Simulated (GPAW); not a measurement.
# Optical spectrum of Te2Pt (Moncheite), level by level

Aim: to see which settings the spectrum of Te2Pt (Moncheite) depends on, and what each costs. The cell comes from an older database entry, whose edges can differ from later determinations, mostly by under a per cent.

Calculated with GPAW 26.7.0; DFT, PBE, plane-wave PAW (GPAW data sets), scalar-relativistic, RPA, optical limit.

Report form: the programs' logs are mostly left out.

The database entry behind the starting cell differs from later determinations by our own check (about 0.4 % short, ideal inner coordinate), so it need not match the best structure at ambient conditions.

## Step 1: The starting structure

It takes space group P-3m1 (No. 164, trigonal). The conventional cell has a = 4.010 Å, b = 4.010 Å, c = 5.201 Å, α = 90.00°, β = 90.00°, γ = 120.00°. Nearest to Pt lie 6 Te at 2.66 Å. Te has 3 Pt at 2.66 Å nearest. Farther neighbours and most contacts between anions are not listed.

## Step 2: Ground state

First the ground state: is it a metal or has it a gap?

This step: DFT, PBE, plane-wave PAW (GPAW data sets), scalar-relativistic, ground state (GPAW 26.7.0).

gs.py reads:

```python
from ase import Atoms
from ase.dft.bandgap import bandgap
from gpaw import GPAW, PW, FermiDirac

atoms = Atoms(['Pt', 'Te', 'Te'],
              cell=[[4.010000000014, 0.000000000000, 0.000000000000],
                    [-2.005000000007, 3.472761869188, 0.000000000000],
                    [0.000000000000, 0.000000000000, 5.201000000000]],
              scaled_positions=[[0.000000000000, 0.000000000000, 0.000000000000],
                                [0.666666666667, 0.333333333333, 0.750000000000],
                                [0.333333333333, 0.666666666667, 0.250000000000]],
              pbc=[True, True, True])
atoms.calc = GPAW(mode=PW(450), xc='PBE', kpts={'size': (9, 9, 5), 'gamma': True},
                  occupations=FermiDirac(0.05), maxiter=150, txt='gs.txt')
print('energy (eV)', atoms.get_potential_energy())
print('Fermi level (eV)', atoms.calc.get_fermi_level())
print('valence electrons', atoms.calc.get_number_of_electrons())
print('gap (eV)', bandgap(atoms.calc, output=None)[0])
print('direct gap (eV)', bandgap(atoms.calc, direct=True, output=None)[0])
atoms.calc.write('gs.gpw')
```

Command:

```bash
$ OMP_NUM_THREADS=1 python gs.py
```

Elapsed: 18 s, on 1 thread of Arm Neoverse V2, shared host; peak memory 0.17 GiB.

This step gave:

```
energy       : -13.91 eV
Fermi energy : 8.961 eV
electrons    : 28
```

There are states at the Fermi level within the smearing, so the occupations stay smeared and the carriers get a Drude term.

## Step 3: Bands for the response

At the fixed density, many empty bands are solved on the mesh of the response, since the spectrum sums over them.

This step: DFT, PBE, plane-wave PAW (GPAW data sets), scalar-relativistic, bands at fixed density (GPAW 26.7.0).

nscf.py reads:

```python
from ase.dft.bandgap import bandgap
from gpaw import GPAW, FermiDirac

calc = GPAW('gs.gpw').fixed_density(kpts={'size': (15, 15, 9), 'gamma': True}, nbands=56, convergence={'bands': 50},
                                    occupations=FermiDirac(0.05), txt='nscf.txt')
print('gap (eV)', bandgap(calc, output=None)[0])
print('direct gap (eV)', bandgap(calc, direct=True, output=None)[0])
print('top band over the Fermi level (eV)', min(calc.get_eigenvalues(kpt=k)[49] for k in range(len(calc.get_ibz_k_points()))) - calc.get_fermi_level())
calc.write('full.gpw', mode='all')
```

Command:

```bash
$ OMP_NUM_THREADS=1 python nscf.py
```

Elapsed: 5.6 min, on 1 thread; peak memory 0.52 GiB.

## Step 4: Dielectric function, RPA

Local fields let the induced charge screen the field inside the cell, which as a rule lowers ε, most along directions where the density is uneven.

This step: DFT, PBE, plane-wave PAW (GPAW data sets), scalar-relativistic, RPA, optical limit (GPAW 26.7.0).

df.py reads:

```python
from gpaw.response.df import DielectricFunction

df = DielectricFunction('full.gpw', frequencies={'type': 'nonlinear', 'domega0': 0.03, 'omega2': 8},
                        ecut=50,
                        eta=0.1,
                        nbands=50,
                        rate=0.1,
                        txt='df.txt')
for direction in ['x', 'z']:
    df.get_dielectric_function(xc='RPA', direction=direction, filename=f'df_{direction}.csv')
```

Command:

```bash
$ OMP_NUM_THREADS=1 python df.py
```

Wall time 49 s (1 thread); peak memory 0.34 GiB.

The Im ε has structure finer than the step of the table below, so its rows give means over 1 eV, whole bins alone (the curve runs from 0.305 to 25.0 eV). Peaks (eV: height): E ∥ x 1.6: 34.7; E ∥ z 2.3: 23.8.

Sum at mesh points, not converged in k. Im ε against photon energy; means over each step:

```
photon energy (eV)  E ∥ x  E ∥ z
                 1   40.6   24.7
                 2   26.1   20.7
                 3   10.8   12.6
                 4   6.87   6.59
                 5   6.67   6.14
                 6   6.58   4.49
                 7   5.66   3.11
                 8   3.36   2.85
                 9   2.75   3.15
                10   2.88   2.92
                11   2.33   2.43
                12   1.69   1.87
                13   1.34   1.47
                14   1.18   1.27
                15   1.03   1.15
                16  0.840  0.981
                17  0.642  0.806
                18  0.556  0.642
                19  0.425  0.522
                20  0.383  0.423
                21  0.351  0.376
                22  0.315  0.334
                23  0.273  0.328
                24  0.233  0.318
```

## Step 5: Local-field cutoff, 130 eV

Local fields come from the short-wavelength part of the response; the cutoff sets how many plane waves describe it.

df.py reads:

```python
from gpaw.response.df import DielectricFunction

df = DielectricFunction('full.gpw', frequencies={'type': 'nonlinear', 'domega0': 0.03, 'omega2': 8},
                        ecut=130,
                        eta=0.1,
                        nbands=50,
                        rate=0.1,
                        txt='df.txt')
for direction in ['z']:
    df.get_dielectric_function(xc='RPA', direction=direction, filename=f'df_{direction}.csv')
```

Command:

```bash
$ OMP_NUM_THREADS=1 python df.py
```

Elapsed: 74 s, on 1 thread; peak memory 1.6 GiB.

This step gave:

| Property | Result |
| --- | --- |
| centre of weight of the main loss peak, E along z | 20.25 eV |

The Im ε has structure finer than the step of the table below, so its rows give means over 1 eV, whole bins alone (the curve runs from 0.305 to 25.0 eV). Peaks (eV: height): base run 2.3: 23.8; local-field cutoff, 130 eV 2.3: 23.5.

The runs together. Table of Im ε by photon energy; means over each step:

```
photon energy (eV)  base run  local-field cutoff, 130 eV
                 1      24.7                        24.5
                 2      20.7                        20.4
                 3      12.6                        12.5
                 4      6.59                        6.59
                 5      6.14                        6.14
                 6      4.49                        4.51
                 7      3.11                        3.14
                 8      2.85                        2.87
                 9      3.15                        3.14
                10      2.92                        2.91
                11      2.43                        2.42
                12      1.87                        1.88
                13      1.47                        1.48
                14      1.27                        1.28
                15      1.15                        1.15
                16     0.981                       0.974
                17     0.806                       0.802
                18     0.642                       0.642
                19     0.522                       0.525
                20     0.423                       0.426
                21     0.376                       0.378
                22     0.334                       0.336
                23     0.328                       0.329
                24     0.318                       0.319
```

## Step 6: Carrier damping, 0.01 eV

The Drude term's damping is changed.

df.py reads:

```python
from gpaw.response.df import DielectricFunction

df = DielectricFunction('full.gpw', frequencies={'type': 'nonlinear', 'domega0': 0.03, 'omega2': 8},
                        ecut=50,
                        eta=0.1,
                        nbands=50,
                        rate=0.01,
                        txt='df.txt')
for direction in ['x']:
    df.get_dielectric_function(xc='RPA', direction=direction, filename=f'df_{direction}.csv')
```

Command:

```bash
$ OMP_NUM_THREADS=1 python df.py
```

The job ended after 50 s (1 thread; peak memory 0.34 GiB).

The Im ε has structure finer than the step of the table below, so its rows give means over 1 eV, whole bins alone (the curve runs from 0.305 to 25.0 eV). Peaks (eV: height): base run 1.6: 34.7; carrier damping, 0.01 eV 0.9: 41.4, 1.6: 33.9.

The runs together. Table of Im ε by photon energy; means over each step:

```
photon energy (eV)  base run  carrier damping, 0.01 eV
                 1      40.6                      34.6
                 2      26.1                      25.6
                 3      10.8                      10.7
                 4      6.87                      6.81
                 5      6.67                      6.65
                 6      6.58                      6.56
                 7      5.66                      5.65
                 8      3.36                      3.36
                 9      2.75                      2.75
                10      2.88                      2.87
                11      2.33                      2.33
                12      1.69                      1.69
                13      1.34                      1.33
                14      1.18                      1.18
                15      1.03                      1.03
                16     0.840                     0.839
                17     0.642                     0.641
                18     0.556                     0.556
                19     0.425                     0.425
                20     0.383                     0.382
                21     0.351                     0.351
                22     0.315                     0.314
                23     0.273                     0.273
                24     0.233                     0.233
```

## Step 7: ALDA kernel

ALDA on top of RPA lets exchange and correlation respond too.

This step: DFT, PBE, plane-wave PAW (GPAW data sets), scalar-relativistic, linear-response TDDFT with the ALDA kernel, optical limit (GPAW 26.7.0).

df.py reads:

```python
from gpaw.response.df import DielectricFunction

df = DielectricFunction('full.gpw', frequencies={'type': 'nonlinear', 'domega0': 0.03, 'omega2': 8},
                        ecut=50,
                        eta=0.1,
                        nbands=50,
                        rate=0.1,
                        txt='df.txt')
for direction in ['x']:
    df.get_dielectric_function(xc='ALDA', direction=direction, filename=f'df_{direction}.csv')
```

Command:

```bash
$ OMP_NUM_THREADS=1 python df.py
```

Wall time 52 s (1 thread); peak memory 0.83 GiB.

The Im ε has structure finer than the step of the table below, so its rows give means over 1 eV, whole bins alone (the curve runs from 0.305 to 25.0 eV). Peaks (eV: height): base run 1.6: 34.7; ALDA kernel 1.6: 35.7.

The runs together. The Im ε by photon energy; means over each step:

```
photon energy (eV)  base run  ALDA kernel
                 1      40.6         41.1
                 2      26.1         26.7
                 3      10.8         10.9
                 4      6.87         6.96
                 5      6.67         6.78
                 6      6.58         6.72
                 7      5.66         5.77
                 8      3.36         3.41
                 9      2.75         2.84
                10      2.88         2.97
                11      2.33         2.35
                12      1.69         1.70
                13      1.34         1.37
                14      1.18         1.20
                15      1.03         1.02
                16     0.840        0.828
                17     0.642        0.633
                18     0.556        0.545
                19     0.425        0.416
                20     0.383        0.379
                21     0.351        0.345
                22     0.315        0.304
                23     0.273        0.260
                24     0.233        0.222
```

## Step 8: What came out

The carriers' damping of 0.1 eV is typed, not computed; it shapes the response at the lowest energies. Spin-orbit coupling is left out although heavy atoms are present. In this version of GPAW the matrix elements of the optical limit are incomplete, which can lower ε − 1 by up to a tenth where first-row anions or d states rule, and shift it by more in d metals. GPAW's carrier term has the form −ωp²/(ω + i·rate)², which damps like twice the rate and fails at low energy, so the curves leave the lowest energies out. In the base run the sum runs over mesh points 0.13 Å⁻¹ apart with no interpolation, so peaks are partly noise of the mesh, and the Drude plasma energy, a sum over the Fermi surface, isn't converged.

[Machine, clock and banner lines and Python warnings are left out of the logs.]

[Logs are printed without paths, hosts, clocks, repeated set-up lines and the standing remarks that a program may print on its own settings, such as how far it seeks lower states.]

[Hosts, paths, dates, database ids (printed as entryN), source tags and the programs' standing remarks are cut or masked in the printed files.]
